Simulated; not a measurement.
## BeS (F-43m): refractive index against wavelength

The refractive index of BeS (F-43m) below the direct gap (5.58 eV on the mesh) is read from one computed spectrum, n = √(Re ε).

The structure is cubic, space group F-43m (No. 216). Conventional cell: a = 4.850 Å, b = 4.850 Å, c = 4.850 Å, α = 90.00°, β = 90.00°, γ = 90.00°. Around S on site c lie 4 Be at 2.10 Å. Be on site a has 4 S at 2.10 Å as nearest neighbours.

Method: PBEsol, independent particles, k-mesh 8×8×8 with interpolation inside its cells, Gaussian parameter 0.1 eV.

Launch of the response step: `dft run input.yaml --threads 4 --pin off --max-ram 8192MiB --backend cpu --events-out ev --progress --plain --runs-dir out`. The run took 4 s, on 4 threads of Intel(R) Xeon(R) Processor @ 2.50GHz (Skylake/Cascade Lake) (shared host).

```
wavelength (nm)  photon energy E (eV)       n
            850                 1.459  2.4656
            700                 1.771  2.4864
            633                 1.959  2.5012
            532                 2.331  2.5367
            450                 2.755  2.5884
            405                 3.061  2.6348
            365                 3.397       ?
```

In the single-oscillator model n² − 1 = E₀E_d/(E₀² − E²), so 1/(n² − 1) = E₀/E_d − E²/(E₀E_d) is linear in E².

Working, on the rows shown:

| x = E² (eV²) | y = 1/(n² − 1) |
| --- | --- |
| 2.12762 | 0.196882 |
| 3.13716 | 0.192969 |
| 3.83641 | 0.190259 |
| 5.43137 | 0.183998 |
| 7.59115 | 0.175444 |
| 9.37179 | 0.168289 |

Means: x̄ = 5.2493, ȳ = 0.18464. Σ(x − x̄)(y − ȳ) = -0.1528, Σ(x − x̄)² = 38.71. Slope = -0.1528 / 38.71 = -0.003947; intercept = ȳ − slope · x̄ = 0.20536. Turned back into n, the line misses the rows shown by at most 0.00053.

Q: What does the fit predict for the withheld row, and how well does it do?

A: At x = 11.538 the line gives y = 0.15982, that is 2.6939. The run gave 2.6966, so the extrapolation is off by 0.0027, 1.2 % of the range in the table.

Refitted with all rows, the slope is -0.003974 and the intercept 0.20547. These give E₀ = √(intercept/−slope) = 7.19 eV and E_d = E₀/intercept = 35.0 eV; E₀ is 1.3 times the direct gap. The electronic limit at long wavelengths, without lattice vibrations, is n = √(1 + 1/intercept) = 2.422. The cell comes from an older database entry, whose edges can be off by a per cent or so. Excitons are left out and so are local fields; PBEsol gaps are as a rule too small.

[Logs are printed without paths, hosts, clocks, repeated set-up lines and the standing remarks that a program may print on its own settings, such as how far it seeks lower states.]
